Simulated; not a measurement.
# Bands by layer and vacuum level of monolayer MgCl2, part 3 of 4

Wanted: the bands by layer, the work function or ionisation potential, and valence spectra of monolayer MgCl2.

DFT, PBEsol, plane-wave PAW, default files, scalar-relativistic.

So far, gap on the k-mesh (eV): step 2 (relaxation) 5.27; step 3 (layer-resolved bands, DOS and potential) 5.27.

## (4) Field of 0.05 V/Å

A field of 0.05 V/Å is put across the sheet, as a gate would, with the atoms held; the dipole correction keeps the images out.

input.yaml reads:

```yaml
crystal:
  lattice:
    - [3.933483, 0.0, 0.0]
    - [0.0, 3.933483, 0.0]
    - [0.0, 0.0, 17.6619429046]
  atoms:
    - { symbol: Cl, position: [0.0, 0.5, 0.5738909483] }
    - { symbol: Mg, position: [0.5, 0.5, 0.5] }
    - { symbol: Cl, position: [0.5, 0.0, 0.4261090517] }
kpoints:
  mp_grid: { grid: [8, 8, 1] }
  band_path:
    path: [[0.5, 0.5, 0.0], [0.0, 0.0, 0.0], [0.5, 0.0, 0.0], [0.5, 0.5, 0.0]]
    npoints: 16
scf:
  occupations: { method: fermi_dirac, width: 0.02 }
  n_extra_bands: 8
hamiltonian:
  xc: pbesol
  pseudopotentials: { kind: paw }
output:
  forces: true
  write_potential: true
  volumetric_format: []
  fatbands: true
efield:
  axis: 3
  dipole_correction: true
  amplitude: 0.05
```

Command:

```
$ dft run input.yaml --threads 4 --pin off --max-ram 11264MiB --backend cpu --events-out ev --progress --plain --runs-dir out
```

Numbers of over 12 decimals in the logs are rounded to 6 here.

Log:

```text
[...]
Crystal: 3 atoms, lattice volume = 273.271 Å³
Basis set: ecut = 420 eV, 5379 PW (Γ), exchange–correlation on 54×54×240 points (8 copies of the dense FFT grid, shifted against one another)
Bands: 20, of which v1, the nominal top of the filled ones, is band 12 counted from 1 (11 counted from 0)
Symmetry: 4 space group operations
k-points: 25 of 64
[...]
SCF iter   1: F=—  HF=-4039.297318 eV  |F-HF|=—  |Δ(HF+E_count)|=         —  Δρ=1.67e-2  dr2=1.41e0  ethr=3.10e-3  p=0.017 e·Å  D=1.16e-2 V/Å  ΔV_dip=-0.20 eV  dr2_dipole=3.34e-5  V_vac-E_F(+/−)=6.34/5.78 eV  ⟨swp⟩=8.3  Hψ=3135  notcnv=0  defer=1
efield: sawtooth ramp at fractional position 0.9500 (placed from the atoms, in the widest stretch of the axis that holds none; the zero of the levels goes with the place), width 0.1000; the density the first Hamiltonian is built on has a dipole p = 0.017 e·Å; the dipole correction subtracts the counter field D = 1.16e-2 V/Å, which shifts the + side's vacuum level by -0.20 eV against the − side's; the planar-averaged density in the ramp window peaks in size at 9.0e-7 e/Å³
[...]
SCF iter   2: F=—  HF=-4038.871327 eV  |F-HF|=—  |Δ(HF+E_count)|=   4.26e-1  Δρ=6.71e-3  dr2=1.12e-1  ethr=3.10e-3  p=0.014 e·Å  D=9.08e-3 V/Å  ΔV_dip=-0.16 eV  dr2_dipole=1.14e-6  V_vac-E_F(+/−)=5.85/5.25 eV  ⟨swp⟩=2.0  Hψ=1004  notcnv=0  defer=83
[...]
SCF iter   8: F=-4038.876907 eV  HF=-4038.876907 eV  |F-HF|=1.23e-8  |Δ(HF+E_count)|=   3.75e-8  Δρ=1.71e-6  dr2=9.77e-9  ethr=4.17e-10  p=0.014 e·Å  D=9.23e-3 V/Å  ΔV_dip=-0.16 eV  dr2_dipole=4.01e-13  V_vac-E_F(+/−)=5.67/5.07 eV  ⟨swp⟩=17.5  Hψ=4023  notcnv=0
SCF 1 converged in 8 iterations: F = -4038.876907 eV  dr2 = 9.77e-9
[...]
efield: sawtooth ramp at fractional position 0.9500 (kept from the solve that this one continues, or follows in the run), width 0.1000; the density the first Hamiltonian is built on has a dipole p = 0.014 e·Å; the dipole correction subtracts the counter field D = 9.23e-3 V/Å, which shifts the + side's vacuum level by -0.16 eV against the − side's; the planar-averaged density in the ramp window peaks in size at 8.5e-7 e/Å³
[...]
SCF converged after 8 iterations
Free energy (F): -4038.876907 eV
[...]
Internal energy: -4038.876907 eV  (E = F + TS)
E sigma→0 (E₀):  -4038.876907 eV
Fermi energy:    -2.902573 eV
Dipole field:    D = 0.009229 V/Å  (p = 0.013938 e·Å, saw-weighted, corrected)
Work function:   not extracted (applied field tilts the vacuum); planar V_es + V_field profile in the machine report
Levels:          The Fermi level and band energies are counted from a zero that moves with the ramp; work functions are not
[...]
--- Forces (eV/Å), atoms counted from 1 ---
  atom   1  Cl     0.00000000     0.00000000     0.00152357
  atom   2  Mg     0.00000000     0.00000000     0.03073297
  atom   3  Cl     0.00000000     0.00000000    -0.03225898
  max |Σ_I F_I| component: 2.43e-6 eV/Å
--- Band table (eV; the first three rows and the last of 25) ---
  k-point 0: bands = [... 8 lower, -6.8405, -6.1934, -5.6557, -5.6187, -0.2868, 0.8652, 2.1877, 2.4539, ... 4 higher]
  k-point 1: bands = [... 8 lower, -6.8184, -6.1875, -5.7250, -5.6446, 0.0077, 1.0987, 2.3236, 2.5886, ... 4 higher]
  k-point 2: bands = [... 8 lower, -6.7638, -6.2916, -5.8646, -5.6180, 0.6245, 1.6899, 2.7007, 2.9764, ... 4 higher]
  k-point 24: bands = [... 8 lower, -6.8613, -6.4894, -6.4465, -5.9841, 1.4663, 1.4961, 2.8816, 4.0691, ... 4 higher]
```

Wall time 7.7 s (4 threads of Arm Neoverse V2, shared host); peak memory 0.51 GiB; 30 s of CPU time.

Numbers from this step:

```yaml
free_energy: -4038.8769 eV
fermi_energy: -2.903 eV
symmetry_operations: 4
gap_on_the_k_mesh: 5.253 eV
gap_on_the_path: 5.253 eV
least_direct_gap_on_the_path: 5.332 eV
valence_top_on_path: 0 eV
dipole_of_the_cell_along_the_normal: 0.014 e*A
```

The electronic bands at the labelled points (eV, zero at the valence-band maximum; v1 is the highest filled band, c1 the lowest empty one):

| point | v4 | v3 | v2 | v1 |
| --- | --- | --- | --- | --- |
| M | -1.32 | -0.95 | -0.91 | -0.44 |
| halfway | -1.38 | -0.78 | -0.62 | -0.17 |
| Γ | -1.30 | -0.65 | -0.12 | -0.08 |
| halfway | -1.26 | -0.78 | -0.34 | -0.04 |
| X | -1.18 | -0.83 | -0.46 | 0.00 |
| halfway | -1.48 | -0.86 | -0.69 | -0.25 |
| M | -1.32 | -0.95 | -0.91 | -0.44 |

The electronic bands as a text plot (rows in eV):

```
   -0.1 |               *****************************
   -0.2 |        *******   ****  ****                ***
   -0.3 |     ***         *          *****              ****
   -0.4 |*****         ***                *********         *****
   -0.5 |            **                            ****
   -0.7 |         ***  ****************                **
   -0.8 |       *******                ****   ********   **
   -0.9 |*********                         ***        ***********
   -1.0 |
   -1.1 |                                    *****
   -1.3 |                     ****  *********     **
   -1.4 |***************************                **    *******
   -1.5 |                 ***       ******            ****
   -1.6 |              ***                ************ **
   -1.7 |**************                                  ********
   -1.9 |                 ***********
   -2.0 |               **           **
   -2.1 |              *               *
   -2.2 |            **                 *
   -2.3 |           *                    *
   -2.5 |         **                      *
   -2.6 |        *                         **
   -2.7 |     ***                            **************
   -2.8 |*****                                             ******
         M                      Γ               X               M
```

Side by side:

| quantity | this run | base run | difference |
| --- | --- | --- | --- |
| gap on the k-mesh (eV) | 5.2533 | 5.2749 | -0.0216 |

## (5) Field of 0.1 V/Å

A field of 0.1 V/Å is put across the sheet, as a gate would, with the atoms held; the dipole correction keeps the images out.

input.yaml, as its differences from that of step 4:

```diff
@@ -28,2 +28,2 @@
   dipole_correction: true
-  amplitude: 0.05
+  amplitude: 0.1
```

Log:

```text
[...]
Crystal: 3 atoms, lattice volume = 273.271 Å³
Basis set: ecut = 420 eV, 5379 PW (Γ), exchange–correlation on 54×54×240 points (8 copies of the dense FFT grid, shifted against one another)
Bands: 20, of which v1, the nominal top of the filled ones, is band 12 counted from 1 (11 counted from 0)
Symmetry: 4 space group operations
k-points: 25 of 64
[...]
SCF iter   1: F=—  HF=-4039.298498 eV  |F-HF|=—  |Δ(HF+E_count)|=         —  Δρ=1.67e-2  dr2=1.41e0  ethr=3.10e-3  p=0.035 e·Å  D=2.32e-2 V/Å  ΔV_dip=-0.41 eV  dr2_dipole=1.33e-4  V_vac-E_F(+/−)=6.61/5.48 eV  ⟨swp⟩=8.3  Hψ=3174  notcnv=0  defer=1
[...]
SCF iter   8: F=-4038.877952 eV  HF=-4038.877952 eV  |F-HF|=7.37e-9  |Δ(HF+E_count)|=   5.95e-8  Δρ=2.02e-6  dr2=1.77e-8  ethr=4.17e-10  p=0.028 e·Å  D=1.85e-2 V/Å  ΔV_dip=-0.33 eV  dr2_dipole=2.73e-12  V_vac-E_F(+/−)=5.95/4.75 eV  ⟨swp⟩=17.6  Hψ=4041  notcnv=0
SCF 1 converged in 8 iterations: F = -4038.877952 eV  dr2 = 1.77e-8
[...]
SCF converged after 8 iterations
Free energy (F): -4038.877952 eV
[...]
Internal energy: -4038.877952 eV  (E = F + TS)
E sigma→0 (E₀):  -4038.877952 eV
Fermi energy:    -2.894984 eV
Dipole field:    D = 0.018459 V/Å  (p = 0.027876 e·Å, saw-weighted, corrected)
Work function:   not extracted (applied field tilts the vacuum); planar V_es + V_field profile in the machine report
[...]
--- Forces (eV/Å), atoms counted from 1 ---
  atom   1  Cl     0.00000000     0.00000000    -0.01359887
  atom   2  Mg     0.00000000     0.00000000     0.06146554
  atom   3  Cl     0.00000000     0.00000000    -0.04787137
  max |Σ_I F_I| component: 4.71e-6 eV/Å
--- Band table (eV; the first three rows and the last of 25) ---
  k-point 0: bands = [... 8 lower, -6.8231, -6.1925, -5.6742, -5.6003, -0.2894, 0.8656, 2.0424, 2.5712, ... 4 higher]
  k-point 1: bands = [... 8 lower, -6.8008, -6.1831, -5.7094, -5.6634, 0.0089, 1.0929, 2.1853, 2.7033, ... 4 higher]
  k-point 2: bands = [... 8 lower, -6.7454, -6.2774, -5.8585, -5.6377, 0.6360, 1.6626, 2.6018, 3.0675, ... 4 higher]
  k-point 24: bands = [... 8 lower, -6.8631, -6.5111, -6.4252, -5.9828, 1.4509, 1.5106, 2.8806, 4.0674, ... 4 higher]
```

The job ended after 7.8 s (4 threads; peak memory 0.51 GiB; 30 s of CPU time).

Numbers from this step:

| Property | Result |
| --- | --- |
| free energy | -4038.8780 eV |
| Fermi energy | -2.895 eV |
| gap on the k-mesh | 5.230 eV |
| gap on the path | 5.230 eV |
| least direct gap on the path | 5.311 eV |
| dipole of the cell along the normal | 0.028 e*A |

Electronic bands along the path, in eV, zero at the valence-band maximum; v1 is the highest filled band, c1 the lowest empty one:

| point | v4 | v3 | v2 | v1 |
| --- | --- | --- | --- | --- |
| M | -1.34 | -0.99 | -0.91 | -0.46 |
| halfway | -1.40 | -0.80 | -0.64 | -0.18 |
| Γ | -1.30 | -0.67 | -0.15 | -0.08 |
| halfway | -1.30 | -0.81 | -0.36 | -0.04 |
| X | -1.22 | -0.87 | -0.47 | 0.00 |
| halfway | -1.51 | -0.90 | -0.70 | -0.26 |
| M | -1.34 | -0.99 | -0.91 | -0.46 |

The electronic bands as a text plot (rows in eV):

```
   -0.1 |                  **************************
   -0.2 |         ******************                 ***
   -0.3 |     ****        *         *****               ***
   -0.4 |*****         ***               *********         ******
   -0.5 |            **                           *****
   -0.7 |         ***  ***************                 **
   -0.8 |       **  ***               ***                ***
   -0.9 |***********                     ************************
   -1.0 |*****                                               ****
   -1.1 |
   -1.3 |                     ****     *************
   -1.4 |******************************             *     *******
   -1.5 |                 ***       *****            *****
   -1.6 |              ***               ******* ********
   -1.8 |****   *******                         *        **** ***
   -1.9 |    ***           **********                        *
   -2.0 |               ***          **
   -2.1 |              *               *
   -2.2 |            **                 *
   -2.4 |           *                    *
   -2.5 |         **                      **
   -2.6 |        *                          *
   -2.7 |     ***                            **************
   -2.8 |*****                                             ******
         M                      Γ               X               M
```

The two runs compared:

| quantity | this run | base run | difference |
| --- | --- | --- | --- |
| gap on the k-mesh (eV) | 5.2302 | 5.2749 | -0.0448 |

The two runs differ clearly in the gap on the k-mesh: 5.23 eV against 5.27 eV.

## (6) Field of 0.2 V/Å

A field of 0.2 V/Å is put across the sheet, as a gate would, with the atoms held; the dipole correction keeps the images out.

input.yaml, as its differences from that of step 5:

```diff
@@ -28,2 +28,2 @@
   dipole_correction: true
-  amplitude: 0.1
+  amplitude: 0.2
```

Log:

```text
[...]
Crystal: 3 atoms, lattice volume = 273.271 Å³
Basis set: ecut = 420 eV, 5379 PW (Γ), exchange–correlation on 54×54×240 points (8 copies of the dense FFT grid, shifted against one another)
Bands: 20, of which v1, the nominal top of the filled ones, is band 12 counted from 1 (11 counted from 0)
Symmetry: 4 space group operations
k-points: 25 of 64
[...]
SCF iter   1: F=—  HF=-4039.303152 eV  |F-HF|=—  |Δ(HF+E_count)|=         —  Δρ=1.67e-2  dr2=1.41e0  ethr=3.10e-3  p=0.070 e·Å  D=4.63e-2 V/Å  ΔV_dip=-0.82 eV  dr2_dipole=5.30e-4  V_vac-E_F(+/−)=7.14/4.89 eV  ⟨swp⟩=8.3  Hψ=3175  notcnv=0
[...]
SCF iter   8: F=-4038.882134 eV  HF=-4038.882134 eV  |F-HF|=8.42e-9  |Δ(HF+E_count)|=   1.46e-7  Δρ=1.78e-6  dr2=1.05e-8  ethr=4.17e-10  p=0.056 e·Å  D=3.69e-2 V/Å  ΔV_dip=-0.65 eV  dr2_dipole=1.95e-13  V_vac-E_F(+/−)=6.51/4.10 eV  ⟨swp⟩=17.8  Hψ=4044  notcnv=0
SCF 1 converged in 8 iterations: F = -4038.882134 eV  dr2 = 1.05e-8
[...]
SCF converged after 8 iterations
Free energy (F): -4038.882134 eV
[...]
Internal energy: -4038.882134 eV  (E = F + TS)
E sigma→0 (E₀):  -4038.882134 eV
Fermi energy:    -2.880671 eV
Dipole field:    D = 0.036920 V/Å  (p = 0.055755 e·Å, saw-weighted, corrected)
Work function:   not extracted (applied field tilts the vacuum); planar V_es + V_field profile in the machine report
[...]
--- Forces (eV/Å), atoms counted from 1 ---
  atom   1  Cl     0.00000000     0.00000000    -0.04347656
  atom   2  Mg     0.00000000     0.00000000     0.12291072
  atom   3  Cl     0.00000000     0.00000000    -0.07943916
  max |Σ_I F_I| component: 5.00e-6 eV/Å
--- Band table (eV; the first three rows and the last of 25) ---
  k-point 0: bands = [... 8 lower, -6.7894, -6.1890, -5.7112, -5.5636, -0.3001, 0.8670, 1.7313, 2.7381, ... 4 higher]
  k-point 1: bands = [... 8 lower, -6.7664, -6.1733, -5.7011, -5.6778, 0.0052, 1.0805, 1.8869, 2.8550, ... 4 higher]
  k-point 2: bands = [... 8 lower, -6.7093, -6.2492, -5.8448, -5.6772, 0.6541, 1.5974, 2.3682, 3.1359, ... 4 higher]
  k-point 24: bands = [... 8 lower, -6.8700, -6.5551, -6.3835, -5.9780, 1.4192, 1.5385, 2.8768, 4.0602, ... 4 higher]
```

The job ended after 7.9 s (4 threads; peak memory 0.51 GiB; 30 s of CPU time).

Numbers from this step:

| Property | Result |
| --- | --- |
| free energy | -4038.8821 eV |
| Fermi energy | -2.881 eV |
| gap on the k-mesh | 5.179 eV |
| gap on the path | 5.179 eV |
| least direct gap on the path | 5.263 eV |
| dipole of the cell along the normal | 0.056 e*A |

The electronic bands at the labelled points (eV, zero at the valence-band maximum; v1 is the highest filled band, c1 the lowest empty one):

| point | v4 | v3 | v2 | v1 |
| --- | --- | --- | --- | --- |
| M | -1.39 | -1.08 | -0.90 | -0.50 |
| halfway | -1.44 | -0.86 | -0.66 | -0.22 |
| Γ | -1.31 | -0.71 | -0.23 | -0.08 |
| halfway | -1.38 | -0.88 | -0.41 | -0.04 |
| X | -1.30 | -0.94 | -0.50 | 0.00 |
| halfway | -1.56 | -0.98 | -0.71 | -0.28 |
| M | -1.39 | -1.08 | -0.90 | -0.50 |

The electronic bands as a text plot (rows in eV):

```
   -0.1 |                    ************************
   -0.2 |           ********* ****                   ***
   -0.3 |       ****      ****    ****                  ***
   -0.4 | ******        **            *********            ****
   -0.6 |*           ***                       *******         **
   -0.7 |         ***   *************                 ***
   -0.8 |     ****  ****             ***                 ***
   -0.9 |*****   ***                    *****************   *****
   -1.0 |********                                        ********
   -1.2 |
   -1.3 |                     ****         ********
   -1.4 |**********************************        **      ******
   -1.5 |                  ***       ****            *  ***
   -1.7 |              ****              *****     *****
   -1.8 |        ******                       *****     ***
   -1.9 |********          **********                      ******
   -2.0 |               ***          **
   -2.1 |              *               *
   -2.3 |            **                 *
   -2.4 |           *                    *
   -2.5 |         **                      **
   -2.6 |        *                          **
   -2.8 |     ***                             *************
   -2.9 |*****                                             ******
         M                      Γ               X               M
```

The two runs compared:

| quantity | this run | base run | difference |
| --- | --- | --- | --- |
| gap on the k-mesh (eV) | 5.1790 | 5.2749 | -0.0959 |

The two runs differ clearly in the gap on the k-mesh: 5.18 eV against 5.27 eV.

## (7) Field of 0.3 V/Å

A field of 0.3 V/Å is put across the sheet, as a gate would, with the atoms held; the dipole correction keeps the images out.

input.yaml, as its differences from that of step 6:

```diff
@@ -28,2 +28,2 @@
   dipole_correction: true
-  amplitude: 0.2
+  amplitude: 0.3
```

Log:

```text
[...]
Crystal: 3 atoms, lattice volume = 273.271 Å³
Basis set: ecut = 420 eV, 5379 PW (Γ), exchange–correlation on 54×54×240 points (8 copies of the dense FFT grid, shifted against one another)
Bands: 20, of which v1, the nominal top of the filled ones, is band 12 counted from 1 (11 counted from 0)
Symmetry: 4 space group operations
k-points: 25 of 64
[...]
SCF iter   1: F=—  HF=-4039.310921 eV  |F-HF|=—  |Δ(HF+E_count)|=         —  Δρ=1.67e-2  dr2=1.42e0  ethr=3.10e-3  p=0.105 e·Å  D=6.95e-2 V/Å  ΔV_dip=-1.23 eV  dr2_dipole=1.19e-3  V_vac-E_F(+/−)=7.67/4.30 eV  ⟨swp⟩=8.2  Hψ=3189  notcnv=0  defer=1
[...]
SCF iter   8: F=-4038.889104 eV  HF=-4038.889104 eV  |F-HF|=9.08e-9  |Δ(HF+E_count)|=   1.99e-7  Δρ=1.69e-6  dr2=8.12e-9  ethr=4.17e-10  p=0.084 e·Å  D=5.54e-2 V/Å  ΔV_dip=-0.98 eV  dr2_dipole=7.14e-12  V_vac-E_F(+/−)=7.07/3.46 eV  ⟨swp⟩=18.1  Hψ=4103  notcnv=0
SCF 1 converged in 8 iterations: F = -4038.889104 eV  dr2 = 8.12e-9
[...]
SCF converged after 8 iterations
Free energy (F): -4038.889104 eV
[...]
Internal energy: -4038.889104 eV  (E = F + TS)
E sigma→0 (E₀):  -4038.889104 eV
Fermi energy:    -2.870312 eV
Dipole field:    D = 0.055392 V/Å  (p = 0.083653 e·Å, saw-weighted, corrected)
Work function:   not extracted (applied field tilts the vacuum); planar V_es + V_field profile in the machine report
[...]
--- Forces (eV/Å), atoms counted from 1 ---
  atom   1  Cl     0.00000000     0.00000000    -0.07276210
  atom   2  Mg     0.00000000     0.00000000     0.18432955
  atom   3  Cl     0.00000000     0.00000000    -0.11157687
  max |Σ_I F_I| component: 9.42e-6 eV/Å
--- Band table (eV; the first three rows and the last of 25) ---
  k-point 0: bands = [... 8 lower, -6.7572, -6.1833, -5.7481, -5.5271, -0.3185, 0.8676, 1.3977, 2.6616, ... 4 higher]
  k-point 1: bands = [... 8 lower, -6.7335, -6.1621, -5.7387, -5.6458, -0.0075, 1.0626, 1.5688, 2.7703, ... 4 higher]
  k-point 2: bands = [... 8 lower, -6.6743, -6.2211, -5.8292, -5.7168, 0.6637, 1.5059, 2.1147, 3.0315, ... 4 higher]
  k-point 24: bands = [... 8 lower, -6.8813, -6.5999, -6.3424, -5.9700, 1.3864, 1.5652, 2.8704, 4.0477, ... 4 higher]
```

It took 8 s on 4 threads; peak memory 0.51 GiB.

Numbers from this step:

* free energy: -4038.8891 eV
* Fermi energy: -2.870 eV
* gap on the k-mesh: 5.121 eV
* gap on the path: 5.121 eV
* least direct gap on the path: 5.209 eV
* dipole of the cell along the normal: 0.084 e*A

Electronic bands along the path, in eV, zero at the valence-band maximum; v1 is the highest filled band, c1 the lowest empty one:

| point | v4 | v3 | v2 | v1 |
| --- | --- | --- | --- | --- |
| M | -1.44 | -1.16 | -0.90 | -0.53 |
| halfway | -1.49 | -0.92 | -0.68 | -0.25 |
| Γ | -1.32 | -0.74 | -0.31 | -0.09 |
| halfway | -1.46 | -0.95 | -0.45 | -0.04 |
| X | -1.39 | -1.01 | -0.53 | 0.00 |
| halfway | -1.61 | -1.05 | -0.72 | -0.30 |
| M | -1.44 | -1.16 | -0.90 | -0.53 |

The electronic bands as a text plot (rows in eV):

```
   -0.1 |                    ************************
   -0.2 |            ********                        **
   -0.3 |       *****      *********                   ***
   -0.4 |  *****        ***         *********             ****
   -0.6 |**          ***                     *********        ***
   -0.7 |         ***     *********                   ***
   -0.8 |     ****   *****         ****                  ***
   -0.9 |*****    ***                  ***                  *****
   -1.1 |     ****                        *******************
   -1.2 |*****                                               ****
   -1.3 |                    ******
   -1.4 |********************      ** **************        *****
   -1.6 |                  **************           *   ****
   -1.7 |               ***              ****       ****
   -1.8 |         ******                     *******   ***
   -1.9 |*********         **********                     *******
   -2.1 |               ***          **
   -2.2 |              *               *
   -2.3 |            **                 *
   -2.4 |           *                    **
   -2.6 |         **                       *
   -2.7 |        *                          **
   -2.8 |     ***                             *************
   -2.9 |*****                                             ******
         M                      Γ               X               M
```

Side by side:

| quantity | this run | base run | difference |
| --- | --- | --- | --- |
| gap on the k-mesh (eV) | 5.1208 | 5.2749 | -0.154 |

One result that differs is the gap on the k-mesh, 5.12 eV against 5.27 eV.

(Continued in part 4 of 4.)

[Logs are printed without paths, hosts, clocks, repeated set-up lines and the standing remarks that a program may print on its own settings, such as how far it seeks lower states.]

[Hosts, paths, dates, database ids (printed as entryN), source tags and the programs' standing remarks are cut or masked in the printed files.]

[Maps of the electrostatic potential energy from the program leave out the sawtooth potential of an applied field or a dipole correction, so their vacuum need not be flat; work functions include it.]
